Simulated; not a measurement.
# P_O in B2O3 (Cmc2_1): charge-transition levels

Aim: at which Fermi levels does P_O in B2O3 (Cmc2_1) change its charge? The model is a cell of 40 host atoms with 1 O taken out and 1 P put in.

Program: an electronic-structure code. Level of theory: place-levels on PBE0 form with 0.329 exact exchange runs: charge-transition levels and formation energies with image-charge correction and potential alignment at the atomic sites. Results are calculated unless marked as measured.

### Step 1. Starting point

The cell holds 40 atoms: 16 B, 23 O and 1 P. Cell: a = 6.203 Å, b = 8.851 Å, c = 9.090 Å, α = 40.4°, β = 67.7°, γ = 71.9°. It derives from B2O3 (space group Cmc2_1). Nearest the centre at fractional (0.622, 0.378, 0.622): P24 at 0.00 Å, B8 at 1.38 Å, B10 at 1.38 Å, O31 at 2.37 Å, O36 at 2.37 Å, O35 at 2.41 Å, O29 at 2.41 Å, O26 at 2.44 Å.

Known beforehand: the electronic dielectric constant, (3.12, 2.97, 3.02), and the static one, (6.32, 6.24, 6.26), from a response run on this crystal (DFPT, PBEsol) at that run's own cell.

The cell's shortest repeat is 6.2 Å.

### Step 2. The runs of each charge state

A transition level is the Fermi level at which two charge states cost the same, so each charge needs its own total energy.

The cell holds 1 electron more than the neutral one, with a uniform background that keeps it neutral on the whole.

One state's input; the others differ in charge, spin, start and seed, and in occupations where the table says so.

Contents of qm1.ideal/input.yaml:

```yaml
crystal:
  lattice:
    - [0.0, -4.62425029, -4.13440522]
    - [7.82613652, 0.0, -4.13440522]
    - [7.82613652, -4.62425029, 0.0]
  atoms:
    - { symbol: B, position: [0.05418, 0.378129, 0.287008] }
    - { symbol: B, position: [0.05418, 0.378129, 0.787008] }
    - { symbol: B, position: [0.55418, 0.878129, 0.287008] }
    - { symbol: B, position: [0.55418, 0.878129, 0.787008] }
    - { symbol: B, position: [0.128129, 0.80418, 0.030683] }
    - { symbol: B, position: [0.128129, 0.80418, 0.530683] }
    - { symbol: B, position: [0.628129, 0.30418, 0.030683] }
    - { symbol: B, position: [0.628129, 0.30418, 0.530683] }
    - { symbol: B, position: [0.462992, 0.469317, 0.19582] }
    - { symbol: B, position: [0.462992, 0.469317, 0.69582] }
    - { symbol: B, position: [0.962992, 0.969317, 0.19582] }
    - { symbol: B, position: [0.962992, 0.969317, 0.69582] }
    - { symbol: B, position: [0.219317, 0.212992, 0.121871] }
    - { symbol: B, position: [0.219317, 0.212992, 0.621871] }
    - { symbol: B, position: [0.719317, 0.712992, 0.121871] }
    - { symbol: B, position: [0.719317, 0.712992, 0.621871] }
    - { symbol: O, position: [0.127588, 0.372402, 0.127598] }
    - { symbol: O, position: [0.127588, 0.372402, 0.627598] }
    - { symbol: O, position: [0.627588, 0.872402, 0.127598] }
    - { symbol: O, position: [0.627588, 0.872402, 0.627598] }
    - { symbol: O, position: [0.122402, 0.877588, 0.122412] }
    - { symbol: O, position: [0.122402, 0.877588, 0.622412] }
    - { symbol: O, position: [0.622402, 0.377588, 0.122412] }
    - { symbol: O, position: [0.622402, 0.377588, 0.622412] }
    - { symbol: O, position: [0.460547, 0.120849, 0.169746] }
    - { symbol: O, position: [0.460547, 0.120849, 0.669746] }
    - { symbol: O, position: [0.960547, 0.620849, 0.169746] }
    - { symbol: O, position: [0.960547, 0.620849, 0.669746] }
    - { symbol: O, position: [0.370849, 0.710547, 0.498859] }
    - { symbol: O, position: [0.370849, 0.710547, 0.998859] }
    - { symbol: O, position: [0.870849, 0.210547, 0.498859] }
    - { symbol: O, position: [0.870849, 0.210547, 0.998859] }
    - { symbol: O, position: [0.080254, 0.001141, 0.289453] }
    - { symbol: O, position: [0.080254, 0.001141, 0.789453] }
    - { symbol: O, position: [0.580254, 0.501141, 0.289453] }
    - { symbol: O, position: [0.580254, 0.501141, 0.789453] }
    - { symbol: O, position: [0.251141, 0.330254, 0.379151] }
    - { symbol: O, position: [0.251141, 0.330254, 0.879151] }
    - { symbol: O, position: [0.751141, 0.830254, 0.379151] }
    - { symbol: O, position: [0.751141, 0.830254, 0.879151] }
  supercell: [1, 1, 1]
  defects: [{ substitution: { at: 23, symbol: P } }]
total_charge: -1
basis:
  ecutwfc: 420
  xc_grid: 2
hamiltonian:
  xc: pbesol
kpoints:
  mp_grid: { grid: [1, 1, 1] }
scf:
  occupations: { method: fermi_dirac, width: 0.01 }
  max_iter: 100
output:
  forces: true
  charged_corrections:
    epsilon: [3.12, 2.97, 3.02]
    static_epsilon: [6.32, 6.24, 6.26]
    defect_position: [0.622402, 0.377588, 0.622412]
  eigenvalues: true
checkpoint:
  write: "../qm1.ideal.run"
  compress: false
  write_wavefunctions: false
  write_every: 100000
```

On the command line:

```console
$ dft run input.yaml --threads 4 --pin off --max-ram 9420MiB --backend cpu --events-out ev --progress --plain --runs-dir out
```

Exact exchange opens the gap and lessens the self-interaction that spreads bound carriers; this run is a single point, since a relaxation would cost many times more.

The run of this state that the levels use, under PBE0 form with 0.329 exact exchange:

Contents of qm1.hyb/input.yaml:

```yaml
crystal:
  checkpoint: "../qm1.relax.run"
  host: checkpoint
total_charge: -1
basis:
  ecutwfc: 420
  xc_grid: 2
hamiltonian:
  xc: { preset: pbe0, exx: 0.329 }
kpoints:
  mp_grid: { grid: [1, 1, 1] }
scf:
  occupations: { method: fixed }
  max_iter: 100
output:
  forces: true
  charged_corrections:
    epsilon: [3.12, 2.97, 3.02]
    static_epsilon: [6.32, 6.24, 6.26]
    defect_position: [0.622402, 0.377588, 0.622412]
  eigenvalues: true
  eigenstates: { localisation: true }
  populations: true
checkpoint:
  read: "../qm1.relax.run"
  write: "../qm1.hyb.run"
  compress: false
  write_wavefunctions: false
  write_every: 100000
```

First single points under PBEsol at the zone centre alone; times on 4 threads of Arm Neoverse V1, shared host:

```
charge  moment (μB)  occupations    outcome   time
    −1            0  fermi-dirac  converged  1.7 s
     0            1  fermi-dirac  converged  6.8 s
```

Relaxations under PBEsol at the zone centre alone; times on 4 threads of Arm Neoverse V1, shared host:

```
charge  moment (μB)  occupations    outcome  steps  largest displacement against the far atoms (Å)   time
    −1            0        fixed  converged      8                                            0.63  8.7 s
     0            1        fixed  converged      8                                            0.62   17 s
```

Single points under PBE0 form with 0.329 exact exchange at the zone centre alone; times on 4 threads of Arm Neoverse V1, shared host:

```
charge  moment (μB)  occupations    outcome  time
    −1            0        fixed  converged  19 s
     0            1        fixed  converged  45 s
```

Distances (Å) from P24 to the nearest atoms after relaxation with PBEsol:

```
charge  moment (μB)      1.      2.      3.      4.      5.      6.
    −1            0  B 1.79  B 1.79  O 2.55  O 2.55  O 2.76  O 2.84
     0            1  B 1.85  B 1.85  O 2.55  O 2.55  O 2.76  O 2.77
```

### Step 3. Placing the levels, PBEsol, the zone centre alone

Contents of levels.ideal.yaml:

```yaml
host:
  run: host.ideal.run
states: [qm1.ideal.run, q0_M1.ideal.run]
chemical_potentials:
  O:
    energy: -558.282649
    dataset: "<sha256 of the dataset>"
  P:
    energy: -740.035931
    dataset: <sha256 of the dataset>
```

On the command line:

```console
$ dft place-levels levels.ideal.yaml -- --threads 4 --pin off --max-ram 9420MiB
```

Output:

```text
(0/-1) 4.133 eV above the valence edge, 4.267 eV under the conduction edge; its two readings part by 0.045 eV
formation energy of charge 0: +19.259 eV with the Fermi level at the valence edge
formation energy of charge -1: +23.392 eV with the Fermi level at the valence edge
  edges by pbesol, gap 8.400 eV; the host is sampled to repeats of 6.20 Å
[... the lines on each state left out ...]
```

It took 0.08 s on 4 threads of Arm Neoverse V1, shared host.

Under PBEsol the gap is 8.40 eV, (0/−1) 4.13 eV.

### Step 4. What a wrong or other choice does

The levels are placed again with one choice changed, to see how much they rest on it.

levels.ideal.try.yaml is levels.ideal.yaml with these lines changed:

```diff
+epsilon: 1.0001
+static_epsilon: 1.0001
```

On the command line:

```console
$ dft place-levels levels.ideal.try.yaml -- --threads 4 --pin off --max-ram 9420MiB
```

Output:

```text
(0/-1) 5.467 eV above the valence edge, 2.933 eV under the conduction edge
formation energy of charge 0: +19.259 eV with the Fermi level at the valence edge
formation energy of charge -1: +24.725 eV with the Fermi level at the valence edge
  edges by pbesol, gap 8.400 eV; the host is sampled to repeats of 6.20 Å
[... the lines on each state left out ...]
```

The job ended after 0.08 s (4 threads of Arm Neoverse V1, shared host).

The change: no screening of the image charge.

Levels in eV above the valence top; the changed ones are not the defect's:

```
           gap (eV)  (0/−1)
  changed      8.40    5.47
as set up      8.40    4.13
```

The largest shift is 1.33 eV.

### Step 5. place-levels, PBEsol, the zone centre alone

levels.relax.yaml is levels.ideal.try.yaml with these lines changed:

```diff
-  run: host.ideal.run
-states: [qm1.ideal.run, q0_M1.ideal.run]
+  run: host.relax.run
+states: [qm1.relax.run, q0_M1.relax.run]
-epsilon: 1.0001
-static_epsilon: 1.0001
```

On the command line:

```console
$ dft place-levels levels.relax.yaml -- --threads 4 --pin off --max-ram 9420MiB
```

Output:

```text
(0/-1) 4.565 eV above the valence edge, 3.840 eV under the conduction edge
formation energy of charge 0: +8.574 eV with the Fermi level at the valence edge
formation energy of charge -1: +13.139 eV with the Fermi level at the valence edge
  edges by pbesol, gap 8.405 eV; the host is sampled to repeats of 6.20 Å
[... the lines on each state left out ...]
```

Run time: 0.09 s. Hardware: 4 threads of Arm Neoverse V1, shared host.

Under PBEsol the gap is 8.41 eV, (0/−1) 4.57 eV.

### Step 6. Placing the levels, PBEsol, one point at (¼, ¼, ¼)

The energy is taken again at one point at (¼, ¼, ¼), on the same structure.

qm1.quarter/input.yaml, as its differences from qm1.hyb/input.yaml of step 2:

```diff
@@ -8,5 +8,5 @@
 hamiltonian:
-  xc: { preset: pbe0, exx: 0.329 }
+  xc: pbesol
 kpoints:
-  mp_grid: { grid: [1, 1, 1] }
+  mp_grid: { grid: [1, 1, 1], shift: [0.25, 0.25, 0.25] }
 scf:
@@ -25,3 +25,3 @@
   read: "../qm1.relax.run"
-  write: "../qm1.hyb.run"
+  write: "../qm1.quarter.run"
   compress: false
```

Elapsed: 3.2 s, on 4 threads; peak memory 0.56 GiB.

levels.quarter.yaml is levels.relax.yaml with these lines changed:

```diff
-  run: host.relax.run
-states: [qm1.relax.run, q0_M1.relax.run]
+  run: host.quarter.run
+states: [qm1.quarter.run, q0_M1.quarter.run]
+geometry_from:
+  qm1.quarter.run: qm1.relax.run
+  q0_M1.quarter.run: q0_M1.relax.run
+  host.quarter.run: host.relax.run
```

On the command line:

```console
$ dft place-levels levels.quarter.yaml -- --threads 4 --pin off --max-ram 9420MiB
```

Output:

```text
(0/-1) 4.529 eV above the valence edge, 3.884 eV under the conduction edge
formation energy of charge 0: +8.466 eV with the Fermi level at the valence edge
formation energy of charge -1: +12.994 eV with the Fermi level at the valence edge
  edges by pbesol, gap 8.413 eV; the host is sampled to repeats of 6.20 Å
[... the lines on each state left out ...]
```

It took 0.14 s on 4 threads of Arm Neoverse V1, shared host.

Under PBEsol the gap is 8.41 eV, (0/−1) 4.53 eV; the stage before (PBEsol, at other k-points) gave a gap of 8.41 eV and levels within 0.04 eV of these.

### Step 7. Another choice

The levels are placed again with one choice changed, to see how much they rest on it.

levels.quarter.try.yaml is levels.quarter.yaml with these lines changed:

```diff
+epsilon: [3.12, 2.97, 3.02]
+static_epsilon: [3.12, 2.97, 3.02]
```

On the command line:

```console
$ dft place-levels levels.quarter.try.yaml -- --threads 4 --pin off --max-ram 9420MiB
```

Output:

```text
(0/-1) 4.871 eV above the valence edge, 3.541 eV under the conduction edge
formation energy of charge 0: +8.466 eV with the Fermi level at the valence edge
formation energy of charge -1: +13.337 eV with the Fermi level at the valence edge
  edges by pbesol, gap 8.413 eV; the host is sampled to repeats of 6.20 Å
[... the lines on each state left out ...]
```

Wall time 0.14 s (4 threads of Arm Neoverse V1, shared host).

The change: the electronic dielectric constant for relaxed ions.

Levels in eV above the valence top; the changed ones are not the defect's:

```
           gap (eV)  (0/−1)
  changed      8.41    4.87
as set up      8.41    4.53
```

The largest shift is 0.34 eV.

### Step 8. Placing the levels, PBEsol, a 2×2×2 shifted mesh

The energy is taken again at a 2×2×2 shifted mesh, on the same structure.

Contents of qm1.mesh/input.yaml:

```yaml
crystal:
  checkpoint: "../qm1.relax.run"
  host: checkpoint
total_charge: -1
basis:
  ecutwfc: 420
  xc_grid: 2
hamiltonian:
  xc: pbesol
kpoints:
  mp_grid: { grid: [2, 2, 2], shift: [0.5, 0.5, 0.5] }
scf:
  occupations: { method: fixed }
  max_iter: 100
output:
  forces: true
  charged_corrections:
    epsilon: [3.12, 2.97, 3.02]
    static_epsilon: [6.32, 6.24, 6.26]
    defect_position: [0.622402, 0.377588, 0.622412]
  eigenvalues: true
checkpoint:
  read: "../qm1.relax.run"
  write: "../qm1.mesh.run"
  compress: false
  write_wavefunctions: false
  write_every: 100000
```

Wall time 8.4 s (4 threads); peak memory 1 GiB.

Contents of levels.mesh.yaml:

```yaml
host:
  run: host.mesh.run
states: [qm1.mesh.run, q0_M1.mesh.run]
geometry_from:
  qm1.mesh.run: qm1.relax.run
  q0_M1.mesh.run: q0_M1.relax.run
  host.mesh.run: host.relax.run
chemical_potentials:
  O:
    energy: -558.282649
    dataset: "<sha256 of the dataset>"
  P:
    energy: -740.035931
    dataset: <sha256 of the dataset>
```

On the command line:

```console
$ dft place-levels levels.mesh.yaml -- --threads 4 --pin off --max-ram 9420MiB
```

Output:

```text
(0/-1) 4.407 eV above the valence edge, 4.012 eV under the conduction edge
formation energy of charge 0: +8.471 eV with the Fermi level at the valence edge
formation energy of charge -1: +12.877 eV with the Fermi level at the valence edge
  edges by pbesol, gap 8.419 eV; the host is sampled to repeats of 12.41 Å
[... the lines on each state left out ...]
```

Run time: 0.13 s. Hardware: 4 threads.

Under PBEsol the gap is 8.42 eV, (0/−1) 4.41 eV.

### Step 9. Placing the levels, PBEsol, a 2×2×2 Γ-centred mesh

The energy is taken again at a 2×2×2 Γ-centred mesh, on the same structure.

qm1.mesh0/input.yaml, as its differences from qm1.mesh/input.yaml of step 8:

```diff
@@ -10,3 +10,3 @@
 kpoints:
-  mp_grid: { grid: [2, 2, 2], shift: [0.5, 0.5, 0.5] }
+  mp_grid: { grid: [2, 2, 2] }
 scf:
@@ -23,3 +23,3 @@
   read: "../qm1.relax.run"
-  write: "../qm1.mesh.run"
+  write: "../qm1.mesh0.run"
   compress: false
```

It took 7.3 s on 4 threads; peak memory 1.2 GiB.

Contents of levels.mesh0.yaml:

```yaml
host:
  run: host.mesh0.run
states: [qm1.mesh0.run, q0_M1.mesh0.run]
geometry_from:
  qm1.mesh0.run: qm1.relax.run
  q0_M1.mesh0.run: q0_M1.relax.run
  host.mesh0.run: host.relax.run
chemical_potentials:
  O:
    energy: -558.282649
    dataset: "<sha256 of the dataset>"
  P:
    energy: -740.035931
    dataset: <sha256 of the dataset>
```

On the command line:

```console
$ dft place-levels levels.mesh0.yaml -- --threads 4 --pin off --max-ram 9420MiB
```

Output:

```text
(0/-1) 4.415 eV above the valence edge, 4.003 eV under the conduction edge
formation energy of charge 0: +8.472 eV with the Fermi level at the valence edge
formation energy of charge -1: +12.887 eV with the Fermi level at the valence edge
  edges by pbesol, gap 8.419 eV; the host is sampled to repeats of 12.41 Å
[... the lines on each state left out ...]
```

Elapsed: 0.15 s, on 4 threads.

Under PBEsol the gap is 8.42 eV, (0/−1) 4.42 eV; the stage before (PBEsol, at other k-points) gave a gap of 8.42 eV and levels within 0.01 eV of these.

### Step 10. place-levels, PBEsol, a 3×3×3 Γ-centred mesh

The energy is taken again at a 3×3×3 Γ-centred mesh, on the same structure.

qm1.mesh3/input.yaml, as its differences from qm1.mesh0/input.yaml of step 9:

```diff
@@ -10,3 +10,3 @@
 kpoints:
-  mp_grid: { grid: [2, 2, 2] }
+  mp_grid: { grid: [3, 3, 3] }
 scf:
@@ -23,3 +23,3 @@
   read: "../qm1.relax.run"
-  write: "../qm1.mesh0.run"
+  write: "../qm1.mesh3.run"
   compress: false
```

It took 27 s on 4 threads; peak memory 1.3 GiB; 1.8 min of CPU time.

Contents of levels.mesh3.yaml:

```yaml
host:
  run: host.mesh3.run
states: [qm1.mesh3.run, q0_M1.mesh3.run]
geometry_from:
  qm1.mesh3.run: qm1.relax.run
  q0_M1.mesh3.run: q0_M1.relax.run
  host.mesh3.run: host.relax.run
chemical_potentials:
  O:
    energy: -558.282649
    dataset: "<sha256 of the dataset>"
  P:
    energy: -740.035931
    dataset: <sha256 of the dataset>
```

On the command line:

```console
$ dft place-levels levels.mesh3.yaml -- --threads 4 --pin off --max-ram 9420MiB
```

Output:

```text
(0/-1) 4.406 eV above the valence edge, 4.013 eV under the conduction edge
formation energy of charge 0: +8.471 eV with the Fermi level at the valence edge
formation energy of charge -1: +12.877 eV with the Fermi level at the valence edge
  edges by pbesol, gap 8.419 eV; the host is sampled to repeats of 18.61 Å
[... the lines on each state left out ...]
```

Elapsed: 0.16 s, on 4 threads.

Under PBEsol the gap is 8.42 eV, (0/−1) 4.41 eV; the stage before (PBEsol, at other k-points) gave a gap of 8.42 eV and levels within 0.01 eV of these.

### Step 11. A changed set-up

In this try the input is made faulty on purpose, to show what that does.

Another version of the file is tried.

levels.mesh3.try.yaml is levels.mesh3.yaml with these lines changed:

```diff
-  run: host.mesh3.run
+  run: qm1.mesh3.run
-  host.mesh3.run: host.relax.run
```

On the command line:

```console
$ dft place-levels levels.mesh3.try.yaml -- --threads 4 --pin off --max-ram 9420MiB
```

Output:

```text
Error: host (qm1.mesh3.run): the run's cell bears a charge of -1 e: a host is neutral
```

Elapsed: 0.06 s, on 4 threads of Arm Neoverse V1, shared host.

The change: a defect cell named as host.

The command refused this file.

[end of part 1 of 2]

[Logs are printed without paths, hosts, clocks, repeated set-up lines and the standing remarks that a program may print on its own settings, such as how far it seeks lower states.]

[Hosts, paths, dates, database ids (printed as entryN), source tags and the programs' standing remarks are cut or masked in the printed files.]

[Where a table of states has a column of steps, it counts the stored structures, which are thinned; the runs took as many ionic steps or more.]

[A defect's name tells the site on which it was built; relaxed atoms can leave that site.]

[For some hosts the program warned that the k-mesh of the response run may be too coarse for force constants and the static dielectric constant; such warnings are not shown here.]
